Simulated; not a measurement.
**HfS2 (P-3m1): band gap by G0W0 on PBE**

How far does one-shot GW move the PBE gap of HfS2 (P-3m1)?

Program: an electronic-structure code. Level of theory: PBE, then G0W0 on it, plane waves, PAW. Results are calculated unless marked as measured.

**Experimental background.**

- Gap 1.96 eV: fundamental indirect gap, first of three quoted experimental values; bulk crystal (quoted in “Stress-Tuned Optical Transitions in Layered 1T-MX2 (M=Hf, Zr, Sn; X=S, Se) Crystals”, 2022, pmc:9565717).

Report form: the programs' logs are mostly left out.

## Step 1: Starting point

Symmetry: P-3m1, No. 164, trigonal system. Conventional cell: a = 3.635 Å, b = 3.635 Å, c = 5.850 Å, α = 90.00°, β = 90.00°, γ = 120.00°. Nearest to Hf lie 6 S at 2.55 Å. S has 3 Hf at 2.55 Å nearest. Farther neighbours and most contacts between anions are not listed.

Geometry: measured lattice cell, ions relaxed with PBE; the structure entry is the Materials Project's. The runs that relaxed it are not among those shown. Spin-orbit coupling is left out unless a step names it.

## Step 2: Bands along the symmetry lines

Levels along a band path, at the cheap level, show where the edges lie and whether the meshes to come will hold them.

This step: DFT, PBE, plane waves, PAW; PAW set soft_1.

Input file input.yaml:

```yaml
crystal:
  lattice:
    - [3.635, 0.0, 0.0]
    - [-1.8175, 3.148002, 0.0]
    - [0.0, 0.0, 5.85]
  atoms:
    - { symbol: Hf, position: [0.0, 0.0, 0.0] }
    - { symbol: S, position: [0.6666666667, 0.3333333333, 0.753059903] }
    - { symbol: S, position: [0.3333333333, 0.6666666667, 0.246940097] }
kpoints:
  mp_grid: { grid: [12, 12, 4] }
  band_path:
    path:
      - [[0.0, 0.0, 0.0], [0.50000002, -3.0e-08, 0.0], [0.33333335, 0.33333329, 0.0], [0.0, 0.0, 0.0], [0.0, 0.0, 0.5], [0.50000002, -3.0e-08, 0.5], [0.33333335, 0.33333329, 0.5], [0.0, 0.0, 0.5]]
      - [[0.50000002, -3.0e-08, 0.5], [0.50000002, -3.0e-08, 0.0]]
      - [[0.33333335, 0.33333329, 0.5], [0.33333335, 0.33333329, 0.0]]
    npoints: 10
hamiltonian:
  xc: pbe
  pseudopotentials: { kind: paw, paw: { folder: soft_1 } }
scf:
  occupations: { method: fermi_dirac, width: 0.02 }
  n_extra_bands: 5
output:
  eigenvalues: true
  write_density: true
  write_potential: true
  elf: true
  volumetric_format: npy
```

Run with:

```bash
dft run input.yaml --threads 3 --pin off --max-ram 92160MiB --backend cuda --events-out ev --progress --plain --runs-dir out --devices 1 --max-vram 13GiB
```

Wall time 10 s (1 × NVIDIA H100 80GB HBM3 (shared by 6 runs) with 3 threads of AMD EPYC 7R13 (Zen 3), shared host); peak memory 0.93 GiB; 7.6 s of CPU time.

Numbers from this step:

```yaml
filled_bands: 19
gap: 0.9891 eV
valence_top_at: k = (0.033, 0.033, 0.000)
conduction_bottom_at: L
least_direct_gap: 1.881 eV
```

The gap is indirect, with the least direct gap 0.89 eV higher.

Electronic bands along the path, in eV, zero at the top of the highest nominally filled band:

```
    point  band 16  band 17  band 18  band 19  band 20  band 21  band 22  band 23
        Γ    -2.87    -0.16    -0.16    -0.01     1.89     1.89     2.51     5.27
  halfway    -2.75    -2.59    -1.12    -0.54     1.53     3.11     3.36     5.39
        M    -2.59    -2.55    -2.05    -1.42     1.13     3.94     3.97     6.17
  halfway    -2.61    -2.39    -2.34    -1.77     2.03     3.64     3.74     5.56
        K    -3.60    -2.23    -2.23    -1.71     2.49     3.60     3.60     5.55
  halfway    -3.15    -2.49    -1.75    -0.66     2.10     2.68     3.86     4.82
        Γ    -2.87    -0.16    -0.16    -0.01     1.89     1.89     2.51     5.27
  halfway    -2.84    -0.90    -0.23    -0.23     1.87     1.87     2.70     5.49
        A    -2.82    -1.90    -0.30    -0.30     1.84     1.84     2.77     5.74
  halfway    -2.61    -2.23    -1.11    -0.92     1.46     3.17     3.70     4.92
        L    -2.72    -2.42    -1.14    -0.94     0.99     3.92     4.01     5.62
  halfway    -2.62    -2.58    -1.89    -1.27     1.77     3.69     3.74     5.40
        H    -3.79    -2.30    -1.87    -1.87     2.69     3.24     3.24     6.17
  halfway    -2.62    -2.06    -1.82    -0.90     2.32     2.35     3.99     5.05
        A    -2.82    -1.90    -0.30    -0.30     1.84     1.84     2.77     5.74
jump to L    -2.72    -2.42    -1.14    -0.94     0.99     3.92     4.01     5.62
  halfway    -2.64    -2.46    -1.45    -1.28     1.08     3.93     3.99     5.71
        M    -2.59    -2.55    -2.05    -1.42     1.13     3.94     3.97     6.17
jump to H    -3.79    -2.30    -1.87    -1.87     2.69     3.24     3.24     6.17
  halfway    -3.71    -2.05    -2.05    -1.99     2.59     3.41     3.41     5.84
        K    -3.60    -2.23    -2.23    -1.71     2.49     3.60     3.60     5.55
```

Electrostatic potential energy in the ac plane at fractional y = 0.000, with atoms of Hf within 0.2 Å of it. With pseudopotentials it is smooth inside the atoms' cores, unlike the true potential.

Values in eV, 22 rows by 14 columns, each cell a mean:
```
-14 -20 -24 -15  -2   6   9  10   9   4  -4 -20 -24 -19
-23 -25 -22  -9   1   7  10  10   9   6   0 -13 -23 -24
-21 -18 -11  -1   5   8   9  10   9   7   4  -4 -13 -19
 -5  -3   1   6   8   9   8   8   9   9   7   4   0  -3
  4   5   7   9   9   9   8   7   8   9   9   8   7   5
  9  10  10  11  11   9   8   7   8  10  11  11  10  10
 12  12  12  12  12  11   9   9  10  11  12  12  12  12
 13  13  13  13  13  12  11  11  11  12  13  13  13  13
 14  14  14  14  14  13  13  13  13  13  14  14  14  14
 14  14  14  14  14  14  14  14  14  14  14  14  14  14
 14  14  14  14  14  14  14  14  14  14  14  14  14  14
 14  14  14  14  14  14  14  14  14  14  14  14  14  14
 14  14  14  14  14  13  13  13  13  13  14  14  14  14
 13  13  13  13  13  12  12  12  12  13  13  13  13  13
 12  12  13  12  12  11  10   9  10  11  12  13  12  12
 10  11  11  11  11  10   8   8   8  10  11  11  11  10
  6   7   8   9  10   9   8   7   8   9  10   9   8   7
 -2  -1   3   6   8   9   8   8   8   9   8   5   2  -1
-17 -13  -6   2   6   8   9   9   9   8   5  -1  -8 -14
-24 -24 -20  -7   2   7  10  10   9   6   1 -11 -21 -24
-17 -22 -24 -14  -1   6   9  10   9   5  -3 -19 -24 -20
 -9 -17 -24 -17  -3   5   9  10   9   4  -6 -22 -23 -14
```
Columns run along a (3.6 Å; values clipped at the 3rd and 97th percentile), rows up along c (5.8 Å). Atoms in or near the plane, at fractional coordinates: Hf at (0.00, 0.00).

Valence density in the ac plane at fractional y = 0.000, with atoms of Hf within 0.2 Å of it. It is the smooth field of the valence electrons, not physical close to the nuclei.

Values in e/Å³, 22 rows by 14 columns, each cell a mean:
```
37 23  7  1  0  0  0  0  0  0  0  2 10 27
13  8  3  1  0  0  0  0  0  0  0  1  4 10
 3  2  1  0  0  0  0  0  0  0  0  1  1  2
 0  0  0  0  0  0  0  0  0  0  0  0  0  0
 0  0  0  0  0  0  0  0  0  0  0  0  0  0
 0  0  0  0  0  0  0  0  0  0  0  0  0  0
 0  0  0  0  0  0  0  0  0  0  0  0  0  0
 0  0  0  0  0  0  0  0  0  0  0  0  0  0
 0  0  0  0  0  0  0  0  0  0  0  0  0  0
 0  0  0  0  0  0  0  0  0  0  0  0  0  0
 0  0  0  0  0  0  0  0  0  0  0  0  0  0
 0  0  0  0  0  0  0  0  0  0  0  0  0  0
 0  0  0  0  0  0  0  0  0  0  0  0  0  0
 0  0  0  0  0  0  0  0  0  0  0  0  0  0
 0  0  0  0  0  0  0  0  0  0  0  0  0  0
 0  0  0  0  0  0  0  0  0  0  0  0  0  0
 0  0  0  0  0  0  0  0  0  0  0  0  0  0
 0  0  0  0  0  0  0  0  0  0  0  0  0  0
 1  1  1  0  0  0  0  0  0  0  0  0  1  1
 9  6  2  1  0  0  0  0  0  0  0  1  3  7
31 19  6  1  0  0  0  0  0  0  0  2  9 23
53 32 10  1  0  0  0  0  0  0  1  3 14 38
```
Columns run along a (3.6 Å), rows up along c (5.8 Å). Atoms in or near the plane, at fractional coordinates: Hf at (0.00, 0.00).

## Step 3: G0W0 on the 6×6×4 mesh

G0W0 replaces the xc potential by the self-energy, built once from these orbitals. Only a window of levels is corrected, while the sums run over the empty bands that the input names. This step takes PAW set soft_1 files.

This step: G0W0 on PBE, plane waves, PAW; PAW set soft_1.

input.yaml, the sections that differ from step 2:

```yaml
kpoints:
  mp_grid: { grid: [6, 6, 4] }
scf:
  occupations: { method: fixed }
gw:
  n_empty_bands: 429
  ecut_chi: 200.0
  qp_bands: [v2, c2]
  qp_kpoints: band_edges
  screening: { model: contour_deformation }
# crystal, hamiltonian: as in step 2
# output: removed
```

Run time: 57 s. Hardware: 1 × NVIDIA H100 80GB HBM3 (shared by 6 runs) with 3 threads; peak memory 2 GiB; 100 s of CPU time.

This step gave:

* bands summed: 448
* RPA ε∞ on this mesh (eigenvalues): 4.987, 11.44, 11.44
* plane waves in the screening matrix: 415
* q-points in the mesh: 144
* G0W0 gap on the mesh: 1.913 eV
* k of the valence top: 0, 0, 0
* k of the conduction bottom: 0, -0.5, -0.5
* starting gap on the mesh: 0.9897 eV
* Z at the valence top: 0.7423
* Z at the conduction bottom: 0.7609
* least direct G0W0 gap on the computed points: 2.824 eV

The gap on the mesh goes from 0.99 eV to 1.91 eV, a correction of +0.92 eV. Between the two edge states, bare exchange in place of the xc potential would open the gap by 6.70 eV, and correlation takes back 5.78 eV.

Limits: finite bands, cutoff and mesh; no spin-orbit coupling; coarse k mesh. v1 is the top filled band, c1 the lowest empty one. Levels before and after the correction, in eV, zero at the valence-band top of each column:

```
           conduction bottom  valence top
Kohn-Sham               0.99         0.00
     G0W0               1.91         0.00
```

```
                      level  occupation  energy (eV)
Kohn-Sham              Γ v2           2       -0.148
Kohn-Sham              Γ v1           2        0.000
Kohn-Sham           Γ c1-c2           0        1.891
Kohn-Sham  (0 -0.5 -0.5) v2           2       -1.138
Kohn-Sham  (0 -0.5 -0.5) v1           2       -0.929
Kohn-Sham  (0 -0.5 -0.5) c1           0        0.990
Kohn-Sham  (0 -0.5 -0.5) c2           0        3.923
     G0W0              Γ v2           2       -0.155
     G0W0              Γ v1           2        0.000
     G0W0           Γ c1-c2           0        2.927
     G0W0  (0 -0.5 -0.5) v2           2       -1.202
     G0W0  (0 -0.5 -0.5) v1           2       -0.962
     G0W0  (0 -0.5 -0.5) c1           0        1.913
     G0W0  (0 -0.5 -0.5) c2           0        5.020
```

Mean over the mesh in bins of 0.25 1/Å. The static inverse dielectric function, diagonal by length of q+G:

```
length of q+G (Å⁻¹)  static inverse dielectric function, diagonal
               0.32                                         0.161
               0.48                                         0.188
               0.74                                         0.250
               1.00                                         0.318
               1.24                                         0.392
               1.51                                         0.469
               1.77                                         0.541
               2.01                                         0.602
               2.25                                         0.658
               2.50                                         0.706
               2.75                                         0.747
               3.00                                         0.782
               3.25                                         0.813
               3.51                                         0.840
               3.76                                         0.865
               4.01                                         0.886
               4.25                                         0.903
               4.50                                         0.919
               4.75                                         0.932
               5.00                                         0.943
               5.25                                         0.952
               5.51                                         0.960
               5.76                                         0.966
               6.01                                         0.972
               6.25                                         0.976
               6.50                                         0.980
               6.75                                         0.984
               7.00                                         0.987
               7.19                                         0.988
```

The parts of the quasiparticle energy at the two band edges (eV; QP = start + Σx + Σc − Vxc):

```
 run               edge  start      Σx     Σc     Vxc     Z    QP
G0W0        valence top   8.55  -18.42   1.62  -16.09  0.74  7.83
G0W0  conduction bottom   9.54  -10.06  -4.16  -14.42  0.76  9.74
```

## Step 4: What spin-orbit coupling does to the gap

Spin-orbit coupling can split or shift the edges; a non-collinear run measures by how much.

This step: DFT, PBE with spin-orbit coupling, plane waves, PAW; PAW set soft_1.

Input file input.yaml:

```yaml
crystal:
  lattice:
    - [3.635, 0.0, 0.0]
    - [-1.8175, 3.148002, 0.0]
    - [0.0, 0.0, 5.85]
  atoms:
    - { symbol: Hf, position: [0.0, 0.0, 0.0] }
    - { symbol: S, position: [0.6666666667, 0.3333333333, 0.753059903] }
    - { symbol: S, position: [0.3333333333, 0.6666666667, 0.246940097] }
kpoints:
  mp_grid: { grid: [12, 12, 4] }
  band_path:
    path:
      - [0.0, 0.0, 0.0]
      - [0.50000002, -3.0e-08, 0.0]
      - [0.33333335, 0.33333329, 0.0]
      - [0.0, 0.0, 0.5]
      - [0.50000002, -3.0e-08, 0.5]
      - [0.33333335, 0.33333329, 0.5]
      - [0.033333335, 0.033333329, 0.0]
      - [0.0, 0.25, 0.25]
    npoints: 1
hamiltonian:
  xc: pbe
  pseudopotentials: { kind: paw_fr, paw: { folder: soft_1 } }
scf:
  occupations: { method: fermi_dirac, width: 0.02 }
  n_extra_bands: 10
magnetization:
  noncollinear: true
  spin_orbit: true
output:
  eigenvalues: true
```

Run time: 18 s. Hardware: 1 × NVIDIA H100 80GB HBM3 (shared by 6 runs) with 3 threads; peak memory 1.1 GiB; 29 s of CPU time.

This step gave:

| Property | Result |
| --- | --- |
| gap | 0.9782 eV |
| valence top at | Γ |
| conduction bottom at | L |
| least direct gap | 1.842 eV |

The gap stands −0.01 eV against PBE.

With spin-orbit coupling the PBE gap goes from 0.989 eV to 0.978 eV, a change of −0.011 eV, read at the same corners and edge points and on the mesh. Added to the G0W0 gap, 1.913 eV (1.913 eV on the mesh, less 0.001 eV for edges off it), it gives 1.902 eV.

## Step 5: Outcome

```json
{
  "PBE gap": "0.99 eV, indirect",
  "G0W0 gap on the mesh": "1.91 eV, from k = Γ to k = (0.000, -0.500, -0.500)",
  "with the spin-orbit change": "1.90 eV",
  "GW settings": "6×6×4 mesh, 429 empty bands, screening to 200 eV, PAW set soft_1 files",
  "known limits": "not at the basis limit; coarse k mesh"
}
```

In words: The correction moves the gap on the mesh from 0.99 eV to 1.91 eV (+0.92 eV): the valence edge shifts by −0.72 eV and the conduction edge by +0.20 eV on the run's own scale. Z is 0.74 and 0.76 at the edges, as usual for well-defined quasiparticles. The GW step took 57 s, about 5.5 times the 10 s of the PBE step. The run is at finite bands, cutoff and mesh; with a second rung (218 bands and 120 eV gave 1.86 eV, 448 bands and 200 eV 1.91 eV), a line in one over the bands estimates the limit at 1.97 eV on this mesh. Against experiment, by G0W0@PBE with the spin-orbit change: the gap of 1.90 eV lies −0.06 eV from the measured 1.96 eV (indirect, quoted 2022). The step to the limit would move the fundamental gap by +0.05 eV. The calculation has static nuclei and no excitons; a measured gap holds zero-point and thermal motion, which mostly lowers it. The 6×6×4 mesh is coarse for this cell (its supercell is 22 Å along the shortest edge). The RPA ε∞ on it, from the PBE start, is 4.99 and 11.44; such meshes misread the long-range screening, most where the gap is narrow.

[Paths, hosts, dates, memory and timing lines, banners, echoed tables and standing remarks are left out of the program output.]

[Logs are printed without paths, hosts, clocks, repeated set-up lines and the standing remarks that a program may print on its own settings, such as how far it seeks lower states.]

[Runs of the session that timed out or met a known fault of the program may be left out.]

[Cells called generated may have been cut or substituted from an entry of the Crystallography Open Database or the Materials Project.]

[Hosts, paths, dates, database ids (printed as entryN), source tags and the programs' standing remarks are cut or masked in the printed files.]
